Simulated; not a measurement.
# Decaying states in the gap of Ag3SBr

Wanted: the complex bands of Ag3SBr across its gap.

Calculated with an electronic-structure code; PBE DFT, plane waves, PAW files, in the first sound run; inputs show where later runs differ.

## Step 1: Starting point

Symmetry: Pm, No. 6, monoclinic system. Conventional cell: a = 4.922 Å, b = 4.825 Å, c = 4.981 Å, α = 90.00°, β = 93.28°, γ = 90.00°. Ag has 2 S at 2.52 Å and 2 Br at 2.94 to 3.20 Å and 2 Ag at 3.05 Å nearest. Nearest to Ag lie 2 S at 2.53 to 2.55 Å and 3 Ag at 2.95 to 3.05 Å and 2 Br at 3.11 Å. Nearest to Ag lie 2 S at 2.48 to 2.53 Å and 1 Ag at 2.95 Å and 2 Br at 3.10 Å. S has 6 Ag at 2.48 to 2.55 Å nearest. Br has 6 Ag at 2.94 to 3.20 Å nearest. Farther neighbours and most contacts between anions are not listed.

## Step 2: Band edges

The energy window and the wavevectors of the next steps follow from the band edges, so these are searched first, off the mesh as well.

Input file input.yaml:

```yaml
crystal:
  lattice:
    - [4.9217085532, 0.0, 0.0]
    - [0.0, 4.825298, 0.0]
    - [-0.2847075536, 0.0, 4.9725200491]
  atoms:
    - { symbol: Ag, position: [0.509745, 0.0, 0.633248] }
    - { symbol: Ag, position: [0.39501, 0.5, 0.982903] }
    - { symbol: Ag, position: [0.985456, 0.5, 0.392605] }
    - { symbol: S, position: [0.495991, 0.5, 0.489975] }
    - { symbol: Br, position: [0.998798, 0.0, 0.001269] }
kpoints:
  mp_grid: { grid: [5, 5, 5] }
  band_path: { path: [VBM, CBM], npoints: 30 }
scf:
  occupations: { method: fixed }
hamiltonian:
  xc: pbe
output:
  eigenvalues: true
```

The run is started by

```sh
> dft run input.yaml --threads 2 --pin off --max-ram 4096MiB --backend cpu --events-out ev --progress --plain --runs-dir out
```

Numbers of over 12 decimals in the logs are rounded to 6 here.

What it wrote:

```text
Engine: dft, aarch64-unknown-linux-gnu
Pseudopotentials: kind: paw
Pseudopotential: Ag, paw, valence charge 19, recommended cutoff 420 eV (normal), Ag.paw
Pseudopotential: S, paw, valence charge 6, recommended cutoff 420 eV (normal), S.paw
Pseudopotential: Br, paw, valence charge 7, recommended cutoff 420 eV (normal), Br.paw
Functional definition: PBE
  parameter kappa = 0.804
  parameter beta = 0.066725
  exchange = pbe_x(kappa = kappa, mu = beta*pi^2/3)
  correlation = pbe_c(beta = beta)
Crystal: 5 atoms, lattice volume = 118.091 Å³
Basis set: ecut = 420 eV, 2317 PW (Γ)
Bands: 42, of which v1, the nominal top of the filled ones, is band 35 counted from 1 (34 counted from 0)
Symmetry: 2 space group operations
Space group: Pm (ITA 6), of the structure as read, at distance tolerance 4.9e-5 Å
k-points: 39 of 125 (time reversal used)
Non-local potential: Ag, projectors of the file, l = 0: 3, l = 1: 2, l = 2: 2, l = 3: 1
Non-local potential: S, projectors of the file, l = 0: 2, l = 1: 2, l = 2: 2
Non-local potential: Br, projectors of the file, l = 0: 2, l = 1: 2, l = 2: 2
PAW form: soft (Blöchl's): semilocal exchange-correlation on the pseudo side does not see the compensation charge
PAW one-centre angular grid: Ag, 590 points (default); XC on 64 Gauss nodes
PAW one-centre angular grid: S, 110 points (default); XC on 64 Gauss nodes
PAW one-centre angular grid: Br, 110 points (default); XC on 64 Gauss nodes
Initial density: superposition of atomic densities (neutral atoms: chi_scale 0, normalization atom), corrected by the library's trained network
Initial wavefunctions: pseudopotential atomic-orbital guess
Functional: x = pbe(κ = 0.804, μ = 0.219515), c = pbe(β = 0.066725)
SCF iter   1: F=—  HF=-26457.592974 eV  |F-HF|=—  |Δ(HF+E_count)|=         —  Δρ=1.58e-3  dr2=3.93e-3  ethr=1.77e-3  ⟨swp⟩=5.4  Hψ=5312  notcnv=0  defer=193
preconditioner: auto → Resta (q_TF=auto, 2.501 Å⁻¹)  ε∞=7.8  [insulator: Δε(μ)=0.376 eV  Ē_g=8.891 eV  n_scr=26 (ndim 8)  ℏωp=23.2 eV  f_vac=0.055  ε∞_Penn≈7.8]
SCF iter   2: F=—  HF=-26457.593368 eV  |F-HF|=—  |Δ(HF+E_count)|=   3.94e-4  Δρ=7.14e-4  dr2=6.12e-4  ethr=5.61e-6  ⟨swp⟩=2.6  Hψ=3192  notcnv=0  defer=195
SCF iter   3: F=—  HF=-26457.593469 eV  |F-HF|=—  |Δ(HF+E_count)|=   1.01e-4  Δρ=2.14e-4  dr2=5.67e-5  ethr=8.74e-7  ⟨swp⟩=2.0  Hψ=2455  notcnv=0  defer=195
SCF iter   4: F=—  HF=-26457.593491 eV  |F-HF|=—  |Δ(HF+E_count)|=   2.19e-5  Δρ=7.15e-5  dr2=6.87e-6  ethr=8.10e-8  ⟨swp⟩=2.0  Hψ=2589  notcnv=0  defer=155
SCF iter   5: F=—  HF=-26457.593491 eV  |F-HF|=—  |Δ(HF+E_count)|=   1.91e-8  Δρ=3.30e-5  dr2=1.46e-6  ethr=9.82e-9  ⟨swp⟩=2.0  Hψ=2805  notcnv=0  defer=159
SCF iter   6: F=—  HF=-26457.593491 eV  |F-HF|=—  |Δ(HF+E_count)|=   3.73e-7  Δρ=9.94e-6  dr2=2.07e-7  ethr=2.08e-9  ⟨swp⟩=2.0  Hψ=2780  notcnv=0  defer=162
SCF iter   7: F=-26457.593491 eV  HF=-26457.593491 eV  |F-HF|=1.32e-8  |Δ(HF+E_count)|=   1.82e-7  Δρ=3.24e-6  dr2=2.07e-8  ethr=1.43e-10  ⟨swp⟩=9.6  Hψ=5666  notcnv=0
SCF 1 converged in 7 iterations: F = -26457.593491 eV  dr2 = 2.07e-8
  greatest PAW one-centre occupation: 1.000 electrons in one spin orbital (limit 2), on the Ag atom at site 1 (counted from 0), in its partial waves of l = 0
NSCF: frozen V_eff on 80 k-points
NSCF: frozen V_eff on 80 k-points
[...]
SCF converged after 7 iterations
Free energy (F): -26457.593491 eV
Harris-Foulkes:  -26457.593491 eV  (|F-HF|=1.32e-8)
Internal energy: -26457.593491 eV  (E = F + TS)
E sigma→0 (E₀):  -26457.593491 eV
Fermi energy:    8.162667 eV
--- Per-component energies (eV) ---
  E_band       = -1116.075128
  E_kinetic    = 1821.795773
  E_local      = -10005.886606  (includes V_loc(G=0)·N_el)
  E_nonlocal   = 345.231392
  E_hartree    = 4436.272947
  E_xc         = -911.440641
  E_vxc        = -889.215800  (∫ρ·V_xc dr)
  E_paw        = -14559.235366  (= ΣΔE_a)
  E_vpaw       = -1260.551139  (= ΣTr[D̂ρ^β])
  E_aug_tail   = 0.000944  (compensation charges beyond the density's cutoff)
  E_ewald      = -7584.331934
  E_smearing   = -0.000000  (= −TS)
  E_closure    = -0.000000  (closes the sum)
  Σ components = -26457.593491   (vs F -26457.593491, Δ=0.00e0)
--- Band table (eV; the first three rows and the last of 39) ---
  k-point 0: bands = [... 31 lower, 6.3548, 7.2935, 7.4551, 7.4915, 8.5411, 10.6807, 11.1678, 15.7088, ... 3 higher]
  k-point 1: bands = [... 31 lower, 6.3800, 6.9570, 7.3178, 7.5210, 9.5778, 11.1443, 11.4164, 14.6707, ... 3 higher]
  k-point 2: bands = [... 31 lower, 6.8197, 6.8697, 7.1509, 7.5186, 10.8310, 11.5940, 12.2042, 13.3640, ... 3 higher]
  k-point 38: bands = [... 31 lower, 6.5497, 6.7110, 7.6071, 8.0742, 11.1895, 11.8965, 13.0086, 13.1784, ... 3 higher]
```

The job ended after 2.2 min (2 threads of Arm Neoverse N1, shared host; peak memory 0.45 GiB).

The column dr2 measures how far the density is from self-consistency, as an energy; F and HF (Harris–Foulkes) agree once it is small.

Numbers from this step:

| Property | Result |
| --- | --- |
| free energy | -26457.5935 eV |
| Fermi energy | 8.163 eV |
| gap on the k-mesh | 0.3785 eV |
| gap on path | 0.3496 eV, by band count; negative where bands overlap |
| direct gap on path | 1.042 eV |
| edge places on path | 0, 0.7649 1/A along the path |

Electronic bands along the path, in eV, zero at the Fermi level (highest filled level under fixed occupations); # counts the bands kept:

| point | #18 | #19 | #20 | #21 | #22 | #23 | #24 | #25 |
| --- | --- | --- | --- | --- | --- | --- | --- | --- |
| VBM | -1.77 | -1.61 | -0.69 | 0.03 | 3.12 | 3.67 | 4.40 | 4.94 |
| halfway | -1.59 | -1.30 | -1.15 | -0.20 | 1.80 | 3.16 | 4.21 | 5.74 |
| CBM | -1.81 | -0.87 | -0.71 | -0.67 | 0.38 | 2.52 | 3.01 | 7.55 |

The searched edges give 0.350 eV, under the 0.378 eV of the mesh, which misses an edge.

## Step 3: Decaying states in the gap, plane (001)

This step: PBE DFT, plane waves, PAW files; complex bands by layer matching along the plane's normal.

The same crystal is laid in a cell whose first two vectors span the (001) plane (indices of the standard conventional cell, whose axes can be ordered otherwise than in the bulk input). At fixed energy and wavevector in the plane the solver finds all kz, real and complex. A few wavevectors are listed, (0, 0), (-0.2448, -0.5) and (0.5, 0) in units of the plane's reciprocal vectors; the slowest state needn't be among them.

Input file input.yaml:

```yaml
crystal:
  lattice:
    - [4.9217085532, 0.0, 0.0]
    - [0.0, 4.825298, 0.0]
    - [0.2847075536, 0.0, 4.9725200491]
  atoms:
    - { symbol: Ag, position: [0.490255, 0.0, 0.633248] }
    - { symbol: Ag, position: [0.60499, 0.5, 0.982903] }
    - { symbol: Ag, position: [0.014544, 0.5, 0.392605] }
    - { symbol: S, position: [0.504009, 0.5, 0.489975] }
    - { symbol: Br, position: [0.001202, 0.0, 0.001269] }
kpoints:
  mp_grid: { grid: [5, 5, 5] }
scf:
  occupations: { method: fixed }
hamiltonian:
  xc: pbe
output:
  eigenvalues: true
  transmission:
    leads: [[0, 0]]
    kpoints: [[0.0, 0.0], [-0.2448, -0.5], [0.5, 0.0]]
    e_range: [-1.0, 1.35]
    de: 0.05
```

What it wrote:

```text
[...]
Crystal: 5 atoms, lattice volume = 118.091 Å³
Basis set: ecut = 420 eV, 2317 PW (Γ)
Bands: 42, of which v1, the nominal top of the filled ones, is band 35 counted from 1 (34 counted from 0)
Symmetry: 2 space group operations
[...]
k-points: 39 of 125 (time reversal used)
[...]
SCF iter   1: F=—  HF=-26457.593072 eV  |F-HF|=—  |Δ(HF+E_count)|=         —  Δρ=1.58e-3  dr2=3.92e-3  ethr=1.77e-3  ⟨swp⟩=5.5  Hψ=5349  notcnv=0  defer=193
[...]
SCF iter   7: F=-26457.593491 eV  HF=-26457.593491 eV  |F-HF|=1.35e-8  |Δ(HF+E_count)|=   1.77e-7  Δρ=3.17e-6  dr2=1.99e-8  ethr=1.43e-10  ⟨swp⟩=9.7  Hψ=5741  notcnv=0
SCF 1 converged in 7 iterations: F = -26457.593491 eV  dr2 = 1.99e-8
[...]
transmission: 8 of 24 steps passed
transmission: 16 of 24 steps passed
transmission: 24 of 24 steps passed
SCF converged after 7 iterations
Free energy (F): -26457.593491 eV
[...]
Internal energy: -26457.593491 eV  (E = F + TS)
E sigma→0 (E₀):  -26457.593491 eV
Fermi energy:    8.162666 eV
[...]
--- Band table (eV; the first three rows and the last of 39) ---
  k-point 0: bands = [... 31 lower, 6.3548, 7.2935, 7.4551, 7.4915, 8.5411, 10.6807, 11.1678, 15.7088, ... 3 higher]
  k-point 1: bands = [... 31 lower, 6.3800, 6.9570, 7.3178, 7.5210, 9.5778, 11.1443, 11.4164, 14.6707, ... 3 higher]
  k-point 2: bands = [... 31 lower, 6.8197, 6.8697, 7.1509, 7.5185, 10.8310, 11.5940, 12.2042, 13.3640, ... 3 higher]
  k-point 38: bands = [... 31 lower, 6.5126, 6.9811, 7.7199, 7.8455, 11.1923, 11.9842, 12.9243, 13.0795, ... 3 higher]
--- Transmission ---
  basis      : 213 plane waves across, 8 finite elements along
  points     : 3, as listed
  energies   : 48 from -1.000000 to 1.350000 eV about the Fermi level, 0.050000 eV apart; the leads are filled to 0.189236 eV, and channels, transmission and decay are at 0.200000 eV
  crystal 0  : Ag3S1Br1, at the sites [0, 0], period 4.9725 Å: whole cells are its period
    offset         : up to 0.0000 Å between an atom of the period and one for which it stands
    channels       : 0.000000e0 a spin
    conductance    : none, the energies end too early or step too widely for 300 K: set another output.transmission.e_range or a lower de, or, where they end at an eighth of basis.ecutwfc, a higher one
    slowest decay  : 0.0735 /Å at (0.0000, 0.0000)
```

The job ended after 1.9 min (2 threads; peak memory 0.59 GiB; 2.8 min of CPU time).

Numbers from this step:

```
level to which the leads are filled                       : 0.1892 eV from the Fermi level
decay constant at the filling level, zone centre          : 0.07352 Å⁻¹
decay constant at the filling level, slowest listed point : 0.0735 Å⁻¹
```

K parallel (0, 0); values up to 1.5 1/Å, a degenerate pair printed once or twice; energies at which all values exceed this have no row. Table of Im kz of the slowest decaying states by energy, zero at the highest filled level on the SCF mesh:

| energy (eV) | decay 1 (Å⁻¹) | decay 2 (Å⁻¹) | decay 3 (Å⁻¹) | decay 4 (Å⁻¹) |
| --- | --- | --- | --- | --- |
| -1.000 | 0.176 | 0.403 | 0.488 | 0.522 |
| -0.900 | 0.191 | 0.339 | 0.433 | 0.536 |
| -0.800 | 0.189 | 0.224 | 0.355 | 0.547 |
| -0.700 | 0.0226 | 0.141 | 0.196 | 0.318 |
| -0.600 | 0.0740 | 0.172 | 0.371 | 0.565 |
| -0.550 | 0.0847 | 0.249 | 0.391 | 0.568 |
| -0.450 | 0.0977 | 0.326 | 0.424 | 0.576 |
| -0.350 | 0.104 | 0.372 | 0.451 | 0.584 |
| -0.250 | 0.107 | 0.405 | 0.472 | 0.592 |
| -0.150 | 0.105 | 0.432 | 0.489 | 0.600 |
| -0.050 | 0.101 | 0.453 | 0.504 | 0.608 |
| 0.000 | 0.0975 | 0.462 | 0.510 | 0.612 |
| 0.050 | 0.0932 | 0.471 | 0.516 | 0.616 |
| 0.150 | 0.0814 | 0.487 | 0.527 | 0.624 |
| 0.200 | 0.0735 | 0.494 | 0.532 | 0.628 |
| 0.300 | 0.0507 | 0.506 | 0.541 | 0.636 |
| 0.400 | 0.517 | 0.548 | 0.643 | 1.01 |
| 0.500 | 0.527 | 0.556 | 0.650 | 1.01 |
| 0.600 | 0.536 | 0.562 | 0.657 | 1.02 |
| 0.700 | 0.544 | 0.568 | 0.663 | 1.02 |
| 0.800 | 0.550 | 0.574 | 0.670 | 1.03 |
| 0.900 | 0.501 | 0.556 | 0.658 | 0.676 |
| 0.950 | 0.482 | 0.559 | 0.680 | 0.682 |
| 1.050 | 0.453 | 0.564 | 0.686 | 0.721 |
| 1.150 | 0.428 | 0.568 | 0.693 | 0.755 |
| 1.250 | 0.406 | 0.572 | 0.701 | 0.785 |
| 1.350 | 0.385 | 0.575 | 0.709 | 0.812 |

K parallel (0, 0). Re kz of states that move upwards against energy, zero at the highest filled level on the SCF mesh:

| energy (eV) | channel 1 (Å⁻¹) | channel 2 (Å⁻¹) |
| --- | --- | --- |
| -1.000 | -0.493 | -0.136 |
| -0.900 | -0.368 | -0.0743 |
| -0.850 | -0.267 | - |
| -0.750 | -0.0602 | - |
| -0.700 | - | - |
| -0.600 | - | - |
| -0.500 | - | - |
| -0.450 | - | - |
| -0.350 | - | - |
| -0.250 | - | - |
| -0.200 | - | - |
| -0.100 | - | - |
| -0.050 | - | - |
| 0.000 | - | - |
| 0.050 | - | - |
| 0.150 | - | - |
| 0.200 | - | - |
| 0.300 | - | - |
| 0.400 | 0.0276 | - |
| 0.450 | 0.0511 | - |
| 0.550 | 0.0817 | - |
| 0.600 | 0.0943 | - |
| 0.700 | 0.117 | - |
| 0.800 | 0.138 | - |
| 0.850 | 0.148 | - |
| 0.950 | 0.167 | - |
| 1.050 | 0.186 | - |
| 1.100 | 0.195 | - |
| 1.200 | 0.214 | - |
| 1.250 | 0.223 | - |
| 1.350 | 0.241 | - |

K parallel (-0.2448, -0.5); values up to 1.5 1/Å, a degenerate pair printed once or twice; energies at which all values exceed this have no row. The Im kz of the slowest decaying states by energy, zero at the highest filled level on the SCF mesh:

| energy (eV) | decay 1 (Å⁻¹) | decay 2 (Å⁻¹) | decay 3 (Å⁻¹) | decay 4 (Å⁻¹) |
| --- | --- | --- | --- | --- |
| -1.000 | 0.0671 | 0.145 | 0.322 | 0.344 |
| -0.900 | 0.0189 | 0.194 | 0.297 | 0.332 |
| -0.800 | 0.212 | 0.278 | 0.312 | 0.726 |
| -0.700 | 0.209 | 0.261 | 0.280 | 0.743 |
| -0.600 | 0.187 | 0.242 | 0.246 | 0.758 |
| -0.550 | 0.165 | 0.230 | 0.275 | 0.765 |
| -0.450 | 0.0184 | 0.204 | 0.330 | 0.777 |
| -0.350 | 0.177 | 0.238 | 0.373 | 0.787 |
| -0.250 | 0.237 | 0.280 | 0.409 | 0.796 |
| -0.150 | 0.280 | 0.310 | 0.442 | 0.804 |
| -0.050 | 0.313 | 0.332 | 0.473 | 0.811 |
| 0.000 | 0.328 | 0.342 | 0.488 | 0.810 |
| 0.050 | 0.0668 | 0.341 | 0.351 | 0.503 |
| 0.150 | 0.154 | 0.365 | 0.368 | 0.532 |
| 0.200 | 0.180 | 0.376 | 0.376 | 0.546 |
| 0.300 | 0.219 | 0.390 | 0.396 | 0.567 |
| 0.400 | 0.249 | 0.403 | 0.415 | 0.580 |
| 0.500 | 0.273 | 0.416 | 0.432 | 0.586 |
| 0.600 | 0.294 | 0.429 | 0.448 | 0.589 |
| 0.700 | 0.313 | 0.441 | 0.463 | 0.590 |
| 0.800 | 0.330 | 0.452 | 0.477 | 0.590 |
| 0.900 | 0.347 | 0.459 | 0.489 | 0.588 |
| 0.950 | 0.356 | 0.460 | 0.495 | 0.586 |
| 1.050 | 0.374 | 0.455 | 0.506 | 0.572 |
| 1.150 | 0.396 | 0.439 | 0.516 | 0.559 |
| 1.250 | 0.411 | 0.424 | 0.525 | 0.546 |
| 1.350 | 0.375 | 0.457 | 0.532 | 0.534 |

K parallel (0.5, 0); values up to 1.5 1/Å, a degenerate pair printed once or twice; energies at which all values exceed this have no row. Table of Im kz of the slowest decaying states by energy, zero at the highest filled level on the SCF mesh:

| energy (eV) | decay 1 (Å⁻¹) | decay 2 (Å⁻¹) | decay 3 (Å⁻¹) | decay 4 (Å⁻¹) |
| --- | --- | --- | --- | --- |
| -1.000 | 0.0379 | 0.173 | 0.227 | 0.668 |
| -0.900 | 0.0492 | 0.150 | 0.257 | 0.682 |
| -0.800 | 0.117 | 0.342 | 0.702 | 0.854 |
| -0.700 | 0.0544 | 0.399 | 0.664 | 0.807 |
| -0.600 | 0.441 | 0.645 | 0.830 | 0.983 |
| -0.550 | 0.458 | 0.638 | 0.841 | 0.996 |
| -0.450 | 0.120 | 0.488 | 0.625 | 0.865 |
| -0.350 | 0.208 | 0.511 | 0.615 | 0.894 |
| -0.250 | 0.260 | 0.531 | 0.605 | 0.920 |
| -0.150 | 0.0672 | 0.298 | 0.548 | 0.596 |
| -0.050 | 0.0664 | 0.328 | 0.563 | 0.589 |
| 0.000 | 0.140 | 0.340 | 0.569 | 0.586 |
| 0.050 | 0.183 | 0.352 | 0.575 | 0.583 |
| 0.150 | 0.248 | 0.372 | 0.585 | 0.586 |
| 0.200 | 0.232 | 0.323 | 0.381 | 0.590 |
| 0.300 | 0.228 | 0.398 | 0.432 | 0.599 |
| 0.400 | 0.232 | 0.412 | 0.485 | 0.606 |
| 0.500 | 0.236 | 0.424 | 0.492 | 0.612 |
| 0.600 | 0.238 | 0.435 | 0.488 | 0.618 |
| 0.700 | 0.239 | 0.444 | 0.479 | 0.622 |
| 0.800 | 0.238 | 0.452 | 0.469 | 0.589 |
| 0.900 | 0.236 | 0.457 | 0.459 | 0.542 |
| 0.950 | 0.235 | 0.450 | 0.463 | 0.521 |
| 1.050 | 0.231 | 0.437 | 0.469 | 0.484 |
| 1.150 | 0.225 | 0.422 | 0.453 | 0.474 |
| 1.250 | 0.218 | 0.407 | 0.427 | 0.478 |
| 1.350 | 0.209 | 0.390 | 0.404 | 0.482 |

At the listed wavevectors the last open channel is at +0.00 eV and the next at +0.40 eV on the grid. At +0.20 eV, the grid energy nearest the filling level (the middle of the gap on the SCF mesh), the slowest state at the listed wavevectors decays with κ = 0.0735 Å⁻¹, its amplitude falling by e over 14 Å. Through 1 nm of this crystal that state's transmission falls by exp(−2 × 0.0735 Å⁻¹ × 10 Å) = 0.23.

## Step 4: Decay over the two-dimensional zone

The listed points could miss the slowest state, so one energy near mid-gap is solved on a mesh of 8×8.

Changes to input.yaml since step 3:

```diff
@@ -19,6 +19,2 @@
   eigenvalues: true
-  transmission:
-    leads: [[0, 0]]
-    kpoints: [[0.0, 0.0], [-0.2448, -0.5], [0.5, 0.0]]
-    e_range: [-1.0, 1.35]
-    de: 0.05
+  transmission: { leads: [[0, 0]], kmesh: [8, 8], e_range: [0.17, 0.18], de: 0.05 }
```

What it wrote:

```text
[...]
Crystal: 5 atoms, lattice volume = 118.091 Å³
Basis set: ecut = 420 eV, 2317 PW (Γ)
Bands: 42, of which v1, the nominal top of the filled ones, is band 35 counted from 1 (34 counted from 0)
Symmetry: 2 space group operations
[...]
k-points: 39 of 125 (time reversal used)
[...]
SCF iter   1: F=—  HF=-26457.593072 eV  |F-HF|=—  |Δ(HF+E_count)|=         —  Δρ=1.58e-3  dr2=3.92e-3  ethr=1.77e-3  ⟨swp⟩=5.5  Hψ=5349  notcnv=0  defer=193
[...]
SCF iter   7: F=-26457.593491 eV  HF=-26457.593491 eV  |F-HF|=1.35e-8  |Δ(HF+E_count)|=   1.77e-7  Δρ=3.17e-6  dr2=1.99e-8  ethr=1.43e-10  ⟨swp⟩=9.7  Hψ=5741  notcnv=0
SCF 1 converged in 7 iterations: F = -26457.593491 eV  dr2 = 1.99e-8
[...]
transmission: 24 of 200 steps passed
transmission: 48 of 200 steps passed
[...]
transmission: 200 of 200 steps passed
SCF converged after 7 iterations
Free energy (F): -26457.593491 eV
[...]
Internal energy: -26457.593491 eV  (E = F + TS)
E sigma→0 (E₀):  -26457.593491 eV
Fermi energy:    8.162666 eV
[...]
--- Band table (eV; the first three rows and the last of 39) ---
  k-point 0: bands = [... 31 lower, 6.3548, 7.2935, 7.4551, 7.4915, 8.5411, 10.6807, 11.1678, 15.7088, ... 3 higher]
  k-point 1: bands = [... 31 lower, 6.3800, 6.9570, 7.3178, 7.5210, 9.5778, 11.1443, 11.4164, 14.6707, ... 3 higher]
  k-point 2: bands = [... 31 lower, 6.8197, 6.8697, 7.1509, 7.5185, 10.8310, 11.5940, 12.2042, 13.3640, ... 3 higher]
  k-point 38: bands = [... 31 lower, 6.5126, 6.9811, 7.7199, 7.8455, 11.1923, 11.9842, 12.9243, 13.0795, ... 3 higher]
--- Transmission ---
  basis      : 213 plane waves across, 8 finite elements along
  points     : 25, standing for a mesh of 8 x 8
  energies   : 1 from 0.170000 to 0.170000 eV about the Fermi level; the leads are filled to 0.189236 eV, and channels, transmission and decay are at 0.170000 eV
  crystal 0  : Ag3S1Br1, at the sites [0, 0], period 4.9725 Å: whole cells are its period
[...]
channels       : 0.000000e0 a spin
    conductance    : none, crystal 0 has no channel at the energies, or these end too early or step too widely for 300 K: set another output.transmission.e_range or a lower de, or, where they end at an eighth of basis.ecutwfc, a higher one
    slowest decay  : 0.0785 /Å at (0.0000, 0.0000)
```

It took 84 s on 2 threads; peak memory 0.67 GiB.

Numbers from this step:

```
least decay constant on the mesh : 0.0785 Å⁻¹
```

Slowest decay constant (1/Å; 0 where a channel is open) over k1 and k2. At 0.1700 eV from the Fermi level.

Ten even steps from '_' (0.078) to '@' (0.399):
```
++==--++##++--==
====++**@@**++==
++==**==::==**==
++++##::__::##++
++==**==::==**==
====++**@@**++==
++==--++##++--==
++==::======::==
```
Columns: k1 (b1) from -0.5 to 0.375; rows upwards: k2 (b2) from -0.5 to 0.375.

The least value on the mesh is 0.0785 Å⁻¹ at +0.17 eV. At that energy the listed points give about 0.0783 Å⁻¹ by interpolation, so the mesh holds no clearly slower state.

[end of part 1 of 3]

[Logs are printed without paths, hosts, clocks, repeated set-up lines and the standing remarks that a program may print on its own settings, such as how far it seeks lower states.]

[Hosts, paths, dates, database ids (printed as entryN), source tags and the programs' standing remarks are cut or masked in the printed files.]
